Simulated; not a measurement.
# Bands by layer and vacuum level of bilayer YCl, part 2 of 2

How far below the vacuum do the levels of bilayer YCl lie, and where along the normal do they sit?

DFT, LDA, plane-wave PAW, default files, scalar-relativistic (the session's first sound run).

So far, work function, upper face (eV): step 3 (relaxation) 5.00.

### 4. Bands by layer (continued)

Simulated valence spectra by photon energy, shown to 13 eV, since a deeper line would dwarf them at some energies; the 100 % can be that line's tail at the edge; this run's widths, added to any smearing of the DOS itself: Gaussian 0.3 eV, Lorentzian 0.05 eV plus 0.08 an eV of depth. The intensity by binding energy, zero at the Fermi level; values in % of the maximum within 13 eV:

| binding energy (eV) | 21.2 eV | 60 eV | 600 eV | 1486.7 eV | 8047.8 eV |
| --- | --- | --- | --- | --- | --- |
| -1.0 | 0.680 | 0.586 | 1.00 | 1.61 | 3.75 |
| -0.5 | 1.32 | 0.814 | 1.71 | 2.52 | 4.93 |
| 0.0 | 30.2 | 7.60 | 32.8 | 42.9 | 48.5 |
| 0.5 | 22.9 | 6.72 | 25.0 | 32.7 | 41.2 |
| 1.0 | 15.5 | 6.27 | 17.8 | 24.6 | 54.5 |
| 1.5 | 8.62 | 6.48 | 10.9 | 16.3 | 57.6 |
| 2.0 | 3.57 | 3.50 | 4.60 | 6.60 | 20.7 |
| 2.5 | 3.32 | 3.25 | 3.82 | 4.76 | 8.64 |
| 3.0 | 5.81 | 5.68 | 6.28 | 7.14 | 9.80 |
| 3.5 | 17.9 | 17.3 | 18.2 | 18.9 | 18.6 |
| 4.0 | 64.8 | 61.4 | 65.1 | 66.4 | 56.2 |
| 4.5 | 90.7 | 86.8 | 92.3 | 95.7 | 92.7 |
| 5.0 | 87.9 | 88.0 | 88.0 | 88.2 | 91.8 |
| 5.5 | 62.5 | 61.4 | 62.4 | 62.7 | 64.2 |
| 6.0 | 31.7 | 27.7 | 34.1 | 38.7 | 42.1 |
| 6.5 | 9.71 | 8.41 | 11.2 | 13.9 | 18.8 |
| 7.0 | 4.24 | 4.13 | 5.20 | 6.84 | 12.0 |
| 7.5 | 2.47 | 2.65 | 3.39 | 4.93 | 10.5 |
| 8.0 | 1.64 | 1.95 | 2.61 | 4.20 | 10.3 |
| 8.5 | 1.18 | 1.58 | 2.23 | 3.92 | 10.6 |
| 9.0 | 0.894 | 1.38 | 2.04 | 3.87 | 11.3 |
| 9.5 | 0.702 | 1.28 | 1.97 | 3.98 | 12.3 |
| 10.0 | 0.566 | 1.25 | 1.99 | 4.21 | 13.5 |
| 10.5 | 0.467 | 1.28 | 2.08 | 4.56 | 15.1 |
| 11.0 | 0.391 | 1.37 | 2.24 | 5.04 | 17.1 |
| 11.5 | - | 1.53 | 2.48 | 5.68 | 19.6 |
| 12.0 | - | 1.77 | 2.83 | 6.54 | 23.0 |
| 12.5 | - | 2.15 | 3.33 | 7.74 | 27.7 |

Maxima picked by a test of local sharpness, so broad peaks and shoulders can be missing; peaks within 0.45 eV of a curve's cut are left out. Valence peaks, by row:

| photon energy (eV) | binding energy (eV) | height (% of the maximum within 13 eV) | main shell | its share (%) |
| --- | --- | --- | --- | --- |
| 21.2 | 4.75 | 100 | Cl 3p | 93.23 |
| 21.2 | 0.15 | 44.91 | Y 4d | 86.09 |
| 60 | 22.45 | 18.38 | Y 4p | 89.88 |
| 60 | 16.1 | 49.35 | Cl 3s | 98.48 |
| 60 | 4.75 | 100 | Cl 3p | 96.47 |
| 60 | 1.5 | 6.522 | Cl 3p | 78.84 |
| 60 | 0.2 | 11.91 | Cl 3p | 53.97 |
| 600 | 22.45 | 125.2 | Y 4p | 98.08 |
| 600 | 16.1 | 57.4 | Cl 3s | 92.23 |
| 600 | 4.75 | 100 | Cl 3p | 89.41 |
| 600 | 0.15 | 48.66 | Y 4d | 83.4 |
| 1487 | 22.45 | 370.6 | Y 4p | 98.84 |
| 1487 | 16.15 | 123.8 | Cl 3s | 91.22 |
| 1487 | 4.75 | 100 | Cl 3p | 82.65 |
| 1487 | 0.15 | 63.38 | Y 4d | 81.33 |
| 8048 | 22.45 | 1215 | Y 4p | 98.76 |
| 8048 | 16.15 | 488 | Cl 3s | 92.89 |
| 8048 | 4.8 | 100 | Cl 3p | 51.21 |
| 8048 | 1.35 | 59.81 | Y 5s | 77.8 |
| 8048 | 0.2 | 74.43 | Y 5s | 44.76 |

The planar mean, electrostatic potential oscillates, so the rows of the table below give means over windows of 2.39 Å about each position, cut where the curve ends. Its maxima inside the range that stand out by 2 % of the span (Å: eV): 8.3: -3.63, 10.7: 0.848, 13.1: -3.73, 15.2: 4.01, 17.3: -3.73, 19.7: 0.848, 22.0: -3.63. Its minima: 7.7: -7.11, 9.3: -13.6, 12.1: -13.6, 13.8: -7.27, 16.6: -7.27, 18.3: -13.6, 21.1: -13.6, 22.6: -7.11.

From the Fermi level. Planar mean, electrostatic potential against z; means over each step:

| z (Å) | planar mean, electrostatic potential (eV) |
| --- | --- |
| 1.20 | 4.97 |
| 3.58 | 4.97 |
| 5.97 | 3.71 |
| 8.36 | -7.80 |
| 10.75 | -4.67 |
| 13.14 | -7.54 |
| 15.53 | -0.378 |
| 17.92 | -8.23 |
| 20.31 | -6.02 |
| 22.70 | -3.53 |
| 25.09 | 4.86 |
| 27.48 | 4.97 |
| 29.87 | 4.97 |

Shapes are the site's partial DOS without matrix elements, which overweights lines from ligand s bands. Intensity against emission energy less the core level's binding energy, zero at the Fermi level; read off at these points; values in % of the unpolarised maximum:

| emission energy less the core level's binding energy (eV) | Cl K-beta | Cl K-beta, E along x | Cl K-beta, E along y | Cl K-beta, E along z | Cl L2,3 | Y L-beta2 |
| --- | --- | --- | --- | --- | --- | --- |
| -24.0 | 0.365 | 0.329 | 0.329 | 0.438 | 1.38 | 1.56 |
| -23.0 | 0.627 | 0.564 | 0.564 | 0.753 | 2.51 | 2.35 |
| -22.0 | 0.629 | 0.603 | 0.603 | 0.679 | 2.64 | 2.38 |
| -21.0 | 0.407 | 0.398 | 0.398 | 0.426 | 2.55 | 1.82 |
| -20.0 | 0.320 | 0.313 | 0.313 | 0.334 | 3.53 | 1.61 |
| -19.0 | 0.308 | 0.302 | 0.302 | 0.321 | 6.06 | 1.85 |
| -18.0 | 0.334 | 0.327 | 0.327 | 0.349 | 13.4 | 2.74 |
| -17.0 | 0.400 | 0.387 | 0.387 | 0.427 | 43.8 | 4.78 |
| -16.0 | 0.484 | 0.460 | 0.460 | 0.533 | 96.9 | 6.34 |
| -15.0 | 0.517 | 0.504 | 0.504 | 0.542 | 29.4 | 4.32 |
| -14.0 | 0.602 | 0.596 | 0.596 | 0.616 | 10.2 | 2.68 |
| -13.0 | 0.746 | 0.741 | 0.741 | 0.756 | 4.94 | 2.06 |
| -12.0 | 0.966 | 0.961 | 0.961 | 0.975 | 2.90 | 1.94 |
| -11.0 | 1.31 | 1.30 | 1.30 | 1.32 | 1.91 | 2.13 |
| -10.0 | 1.89 | 1.88 | 1.88 | 1.90 | 1.35 | 2.61 |
| -9.0 | 2.98 | 2.97 | 2.97 | 3.00 | 1.02 | 3.58 |
| -8.0 | 5.47 | 5.48 | 5.48 | 5.47 | 0.813 | 5.63 |
| -7.0 | 13.7 | 13.8 | 13.8 | 13.4 | 0.718 | 10.8 |
| -6.0 | 50.5 | 52.0 | 52.0 | 47.5 | 1.01 | 23.3 |
| -5.0 | 91.3 | 79.3 | 79.3 | 115 | 4.04 | 35.1 |
| -4.8 | 97.5 | 85.4 | 85.4 | 122 | 4.65 | 36.2 |
| -4.6 | 99.9 | 92.4 | 92.4 | 115 | 4.33 | 36.5 |
| -4.4 | 97.3 | 97.6 | 97.6 | 96.9 | 3.60 | 35.8 |
| -4.0 | 75.1 | 85.7 | 85.7 | 53.8 | 1.53 | 31.6 |
| -3.0 | 17.3 | 19.2 | 19.2 | 13.4 | 0.466 | 21.4 |
| -2.0 | 8.35 | 8.02 | 8.02 | 8.97 | 0.796 | 31.7 |
| -1.0 | 7.53 | 7.33 | 7.33 | 7.88 | 0.519 | 75.3 |
| 0.0 | 5.66 | 4.30 | 4.30 | 7.85 | 0.859 | 89.6 |
| 1.0 | 1.87 | 1.75 | 1.75 | 2.05 | 0.198 | 29.8 |

Sums over each group's atoms; left-over states aren't shared out by site. Site centres, by row:

| group | element | shell | occupied states | centre of occupied part (eV) | centre up to the window's top (eV) |
| --- | --- | --- | --- | --- | --- |
| layer 1 | Cl | 3s | 1.837 | -15.89 | -15.74 |
| layer 1 | Cl | 3p | 5.341 | -4.787 | -4.536 |
| layer 2 | Y | 5s | 0.6676 | -4.938 | -4.459 |
| layer 2 | Y | 4p | 5.845 | -22.48 | -22.48 |
| layer 2 | Y | 4d | 2.087 | -3.126 | -0.2788 |
| layer 3 | Y | 5s | 0.6708 | -4.971 | -4.479 |
| layer 3 | Y | 4p | 5.841 | -22.48 | -22.48 |
| layer 3 | Y | 4d | 2.1 | -3.148 | -0.2897 |
| middle | Cl | 3s | 3.673 | -15.94 | -15.78 |
| middle | Cl | 3p | 10.66 | -4.894 | -4.644 |
| other layers | Y | 5s | 1.338 | -4.955 | -4.469 |
| other layers | Y | 4p | 11.69 | -22.48 | -22.48 |
| other layers | Y | 4d | 4.187 | -3.137 | -0.2843 |
| other layers | Cl | 3s | 1.837 | -15.89 | -15.74 |
| other layers | Cl | 3p | 5.341 | -4.787 | -4.536 |

Broadened DOS, unweighted empty DOS against E, zero at the Fermi level; read off at these points:

| E (eV) | broadened DOS, unweighted empty DOS (states/eV/cell) |
| --- | --- |
| -0.93 | 1.4e-4 |
| -0.82 | 9.4e-4 |
| -0.72 | 0.00524 |
| -0.62 | 0.0238 |
| -0.53 | 0.0891 |
| -0.42 | 0.274 |
| -0.33 | 0.694 |
| -0.23 | 1.45 |
| -0.03 | 3.65 |
| 0.07 | 4.46 |
| 0.17 | 4.65 |
| 0.28 | 4.22 |
| 0.38 | 3.44 |
| 0.47 | 2.66 |
| 0.57 | 2.10 |
| 0.68 | 1.82 |
| 0.78 | 1.81 |
| 0.88 | 2.00 |
| 0.97 | 2.33 |
| 1.07 | 2.69 |
| 1.18 | 3.02 |
| 1.27 | 3.33 |
| 1.48 | 3.98 |
| 1.57 | 4.31 |
| 1.68 | 4.58 |
| 1.77 | 4.78 |
| 1.88 | 4.96 |
| 1.98 | 5.25 |
| 2.08 | 5.77 |
| 2.17 | 6.52 |

The spectra weight each projected shell by its atomic cross section (Dirac–Hartree–Slater) and angular factor, for linear light with the analyser at 30° from the polarisation. Broadening, on top of any smearing of the DOS itself: a Gaussian of 0.3 eV and a Lorentzian of 0.05 eV plus 0.08 times the binding energy (full widths), Fermi edge at 300 K. Each atom is damped by exp[−depth/(λ cos θ)], θ = 75° from the normal, λ from the universal curve. Curves are cut 10 eV under the photon energy, above any shell that the free atom's threshold puts out of reach, or at the lower edge of the window: 11.2 eV at 21.2 eV, 24.7 eV at 60 eV, 24.7 eV at 600 eV, 24.7 eV at 1486.7 eV and 24.7 eV at 8047.8 eV. A star in tables and legends marks shells that hold the states left over by the projection (0.7 % of the filled ones), a stand-in for orbitals that the files don't project on. Dipole terms alone, which is rough above 3 keV; no background, satellites or final-state effects.

How the area divides among the shells (%):

| shell | 21.2 eV | 60 eV | 600 eV | 1486.7 eV | 8047.8 eV |
| --- | --- | --- | --- | --- | --- |
| Cl 3s | 0.0 | 30.9 | 16.8 | 16.5 | 21.8 |
| Cl 3p | 80.6 | 53.8 | 26.1 | 11.4 | 2.5 |
| Y 5s | 0.1 | 0.3 | 0.6 | 0.8 | 2.6 |
| Y 4p | 0.0 | 13.3 | 49.3 | 67.0 | 72.3 |
| Y 4d | 19.2 | 1.7 | 7.2 | 4.1 | 0.7 |

Regions along c: top from 19.6 to 26.7 Å, middle from 12.0 to 18.3 Å.

States with weight above 0.08 nearest the zero at K of the zone, within the window kept, -6.3 to 3.0 eV (levels that the program groups as degenerate share a row):

| E (eV) | weight, total | weight, top | weight, middle |
| --- | --- | --- | --- |
| -4.67 | 2.00 | 1.00 | 0.00 |
| -4.42 | 2.00 | 0.00 | 1.92 |
| -0.48 | 2.00 | 0.50 | 0.27 |
| 0.05 | 1.00 | 0.09 | 0.30 |
| 0.06 | 1.00 | 0.09 | 0.30 |
| 0.06 | 2.00 | 0.81 | 0.12 |
| 2.29 | 1.00 | 0.04 | 0.64 |
| 2.48 | 2.00 | 0.90 | 0.06 |
| 2.63 | 1.00 | 0.06 | 0.60 |
| 2.93 | 2.00 | 0.50 | 0.56 |

States with weight above 0.08 nearest the zero at Γ of the zone, within the window kept, -6.3 to 3.0 eV (levels that the program groups as degenerate share a row):

| E (eV) | weight, total | weight, top | weight, middle |
| --- | --- | --- | --- |
| -2.05 | 1.00 | 0.23 | 0.17 |
| -1.76 | 1.00 | 0.28 | 0.17 |
| -0.50 | 1.00 | 0.27 | 0.25 |
| -0.27 | 1.00 | 0.22 | 0.29 |
| 1.60 | 1.00 | 0.23 | 0.35 |
| 1.66 | 1.00 | 0.26 | 0.29 |
| 1.84 | 2.00 | 0.46 | 0.60 |
| 1.88 | 2.00 | 0.53 | 0.51 |
| 2.41 | 2.00 | 0.54 | 0.54 |
| 2.46 | 2.00 | 0.47 | 0.61 |

States with weight above 0.08 nearest the zero at M of the zone, within the window kept, -6.3 to 3.0 eV (levels that the program groups as degenerate share a row):

| E (eV) | weight, total | weight, top | weight, middle |
| --- | --- | --- | --- |
| -0.90 | 1.00 | 0.22 | 0.25 |
| -0.77 | 1.00 | 0.28 | 0.17 |
| -0.25 | 1.00 | 0.25 | 0.21 |
| -0.12 | 1.00 | 0.28 | 0.17 |
| -0.04 | 1.00 | 0.28 | 0.17 |
| -0.01 | 1.00 | 0.20 | 0.24 |
| 0.90 | 1.00 | 0.26 | 0.27 |
| 0.96 | 1.00 | 0.24 | 0.31 |
| 2.74 | 1.00 | 0.24 | 0.22 |
| 2.80 | 1.00 | 0.26 | 0.20 |

The largest force component on a free atom is 0.066 eV/Å. The relaxation held a dispersion term that this run leaves out, so the two needn't agree; the term doesn't enter the levels. The work function differs by 0.03 eV from that of the relaxation's coarser mesh, a measure of the mesh error. At the Fermi level the DOS is 11.69 states/eV a cell, and on the broadened curves Y 4d holds 83 % of the total there.

### 5. With r²SCAN

This step: DFT, r2SCAN, plane-wave PAW, default files, scalar-relativistic.

The run is repeated with r²SCAN on the same cell, to see how much the levels hang on the functional.

The input, input.yaml:

```yaml
crystal:
  lattice:
    - [3.5564792317, 0.0, 0.0]
    - [-1.7782396159, 3.0800013627, 0.0]
    - [0.0, 0.0, 30.324085]
  atoms:
    - { symbol: Cl, position: [0.0, 0.0, 0.7499400271] }
    - { symbol: "Y", position: [0.6666666667, 0.3333333333, 0.6921533141] }
    - { symbol: "Y", position: [0.3333333333, 0.6666666667, 0.6010114019] }
    - { symbol: Cl, position: [0.0, 0.0, 0.5435885796] }
    - { symbol: Cl, position: [0.3333333333, 0.6666666667, 0.4564114204] }
    - { symbol: "Y", position: [0.0, 0.0, 0.3989885981] }
    - { symbol: "Y", position: [0.6666666667, 0.3333333333, 0.3078466859] }
    - { symbol: Cl, position: [0.3333333333, 0.6666666667, 0.2500599729] }
kpoints:
  mp_grid: { grid: [12, 12, 1] }
scf:
  occupations: { method: fermi_dirac, width: 0.02 }
  n_extra_bands: 12
hamiltonian:
  xc: r2scan
  pseudopotentials: { kind: paw }
output:
  forces: true
  write_potential: true
  volumetric_format: []
  eigenstates:
    kpoints:
      - [0.33333333, 0.33333333, 0.0]
      - [0.31666667, 0.31666667, 0.0]
      - [0.3, 0.3, 0.0]
      - [0.28333333, 0.28333333, 0.0]
      - [0.26666667, 0.26666667, 0.0]
      - [0.25, 0.25, 0.0]
      # [... 40 more points ...]
      - [0.36666667, 0.26666667, 0.0]
      - [0.35, 0.3, 0.0]
    e_range: [-8.0, 6.0]
    unfold:
      supercell_matrix: [[1, 0, 0], [0, 1, 0], [0, 0, 1]]
      layers:
        axis: 3
        edges: [0.118152, 0.353418, 0.396641, 0.603359, 0.646581, 0.881848]
```

Started as:

```
$ dft run input.yaml --threads 4 --pin off --max-ram 8192MiB --backend cpu --events-out ev --progress --plain --runs-dir out
```

Elapsed: 30 s, on 4 threads of Arm Neoverse V1, shared host; peak memory 1.5 GiB.

This step gave:

```yaml
free_energy: -19786.0060 eV
energy_at_zero_smearing: -19785.9967 eV
smearing_term_ts: 0.01873 eV
fermi_energy: 3.318 eV
work_function_upper_face: 4.816 eV
work_function_lower_face: 4.816 eV
```

A(k,E), total over k along the path and E. Zero: Fermi level.

Ten even steps from '_' (0.1 eV⁻¹) to '@' (9.1 eV⁻¹), each cell a mean:
```
--::....::::----==----::::::----++++==--..........____..----
++++++++====--::--==++++++++++++==++==--::::::::::::::::==++
..::--==++****######************++--..________________::--..
____________....::--++********==----::..__________..::..____
________________::::..______..::::......::::::::::::________
____________..::..______________..::::..____________________
--------==--::..__________________..::----::::....::::------
======----::::::::::::::::::::::::::::----====++++++++======
::::--::..______________..______________..::----------::::::
________::::::..____________________..::::..________________
____________..::::::::......::::::::..______________________
____________________....::....______________________________
____________________________________________________________
____________________________________________________________
________________..::::==++==--::......______________________
........::--==++**%%@@@@%%@@@@%%****++++++========::........
++****%%%%##++**##++--::..::::==****====++********##%%##**++
******++++**####==--::......::::==**##++====------==++******
##****++++==::....::::::::::::::....::====--::::::--==++**##
........................................::--======----::....
____________________________________________________________
____________________________________________________________
```
Columns: k along the path (Å⁻¹) from 0 to 2.79; rows upwards: E (eV) from -7.7 to 3.61.

Peaks of A(k,E) at the labelled points: for each region the eleven nearest the zero at most, each over 6 % of that point's highest, and the highest may be left out; weight and spread sum the levels within three half widths or 0.3 eV, so near peaks share levels. Peaks of the spectral function, the first 40 of 74 rows:

| point | weight on | E (eV) | A (1/eV) | weight near the peak | rms spread of levels (eV) |
| --- | --- | --- | --- | --- | --- |
| K | total | -5.82 | 9.549 | 8 | 0.226 |
| K | total | -5.48 | 7.149 | 9 | 0.312 |
| K | total | -5.04 | 6.322 | 6 | 0.271 |
| K | total | -4.8 | 5.86 | 4 | 0.13 |
| K | total | -0.52 | 4.86 | 2 | 0 |
| K | total | 0.04 | 8.825 | 4 | 0.003 |
| K | total | 2.82 | 6.752 | 6 | 0.234 |
| K | total | 3.26 | 5.368 | 5 | 0.202 |
| K | top | -5.78 | 2.544 | 1.998 | 0.173 |
| K | top | -5.44 | 2.707 | 2.996 | 0.304 |
| K | top | -5.06 | 2.472 | 1.989 | 0.2 |
| K | top | -0.52 | 1.213 | 0.5 | 0 |
| K | top | 0.04 | 2.203 | 0.999 | 0.002 |
| K | top | 2.82 | 2.146 | 1.497 | 0.214 |
| K | top | 3.26 | 1.318 | 1.455 | 0.21 |
| K | middle | -5.88 | 5.185 | 3.894 | 0.188 |
| K | middle | -4.78 | 4.254 | 1.93 | 0.009 |
| K | middle | -0.52 | 0.673 | 0.259 | 0 |
| K | middle | 0.04 | 1.576 | 0.715 | 0.003 |
| K | middle | 2.66 | 1.704 | 1.276 | 0.158 |
| K | middle | 2.96 | 1.813 | 1.832 | 0.252 |
| K | middle | 3.24 | 1.563 | 1.206 | 0.16 |
| Γ | total | -6.56 | 2.405 | 1 | 0 |
| Γ | total | -5.84 | 4.498 | 2 | 0.023 |
| Γ | total | -5.18 | 2.772 | 1 | 0 |
| Γ | total | -4.16 | 14.35 | 8 | 0.087 |
| Γ | total | -2.22 | 2.852 | 2 | 0.129 |
| Γ | total | -2 | 2.846 | 2 | 0.129 |
| Γ | total | -0.42 | 3.149 | 2 | 0.097 |
| Γ | total | -0.3 | 3.148 | 2 | 0.097 |
| Γ | total | 2.12 | 10.72 | 6 | 0.091 |
| Γ | total | 2.72 | 9.048 | 4 | 0.026 |
| Γ | total | 3.66 | 4.57 | 2 | 0 |
| Γ | top | -5.84 | 2.019 | 0.953 | 0.023 |
| Γ | top | -4.14 | 4.244 | 2 | 0.014 |
| Γ | top | -2.2 | 0.704 | 0.512 | 0.128 |
| Γ | top | -2 | 0.753 | 0.512 | 0.128 |
| Γ | top | -0.42 | 0.791 | 0.492 | 0.097 |
| Γ | top | 2.12 | 2.641 | 1.474 | 0.091 |
| Γ | top | 2.72 | 2.279 | 1.009 | 0.026 |

The planar mean, electrostatic potential oscillates, so the rows of the table below give means over windows of 2.29 Å about each position, cut where the curve ends. Its maxima inside the range that stand out by 2 % of the span (Å: eV): 8.4: -3.88, 10.8: 0.660, 13.1: -4.04, 15.2: 3.81, 17.3: -4.04, 19.5: 0.660, 22.0: -3.88. Its minima: 7.7: -7.23, 9.3: -14.0, 12.1: -14.0, 13.7: -7.33, 16.6: -7.33, 18.2: -14.0, 21.0: -14.0, 22.6: -7.23.

From the Fermi level. Table of planar mean, electrostatic potential by z; means over each step:

z (Å), planar mean, electrostatic potential (eV) and a bar from the least value:
```
     1.15        4.8 ##############################
     3.44        4.8 ##############################
     5.72        4.3 #############################
     8.02       -6.2 ######
    10.30       -5.2 ########
    12.59       -8.9 
    14.88       -0.1 ###################
    17.18       -7.7 ###
    19.46       -4.6 #########
    21.75       -8.6 #
    24.04        2.4 #########################
    26.34        4.8 ##############################
    28.62        4.8 ##############################
```

Levels are drawn here with a half width of 0.15 eV, so heights of A(k,E) don't compare between steps with other widths.

Side by side:

| quantity | this run | base run | difference |
| --- | --- | --- | --- |
| work function, upper face (eV) | 4.8163 | 4.9681 | -0.152 |
| work function, lower face (eV) | 4.8163 | 4.9681 | -0.152 |

The two runs differ clearly in the work function, upper face: 4.82 eV against 4.97 eV.

### 6. Results

```
work function                                                                : 4.97 eV
Y 4d centre of the filled part above −10 eV, from the plotted curve, layer 3 : -1.70 eV
```

In words: The Fermi level of bilayer YCl lies 4.97 eV below the vacuum. At 21.2 eV the valence spectrum has its highest listed peaks within 10.8 eV at 0.1 eV (Y 4d) and 4.8 eV (Cl 3p). At 1486.7 eV the valence spectrum has its highest listed peaks within 13 eV at 0.1 eV (Y 4d) and 4.8 eV (Cl 3p), and the deeper Y 4p line at 22.4 eV is higher still (without the spin–orbit splitting that a measurement shows). The shell named is the one with most of the intensity, cross sections included, not always the one with most states there. With r²SCAN, the work function moves from 4.97 to 4.82 eV. Small or evenly spaced maxima in the DOS and spectra can be ripples of the k-mesh.

[Logs are printed without paths, hosts, clocks, repeated set-up lines and the standing remarks that a program may print on its own settings, such as how far it seeks lower states.]

[Hosts, paths, dates, database ids (printed as entryN), source tags and the programs' standing remarks are cut or masked in the printed files.]

[Maps of the electrostatic potential energy from the program leave out the sawtooth potential of an applied field or a dipole correction, so their vacuum need not be flat; work functions include it.]
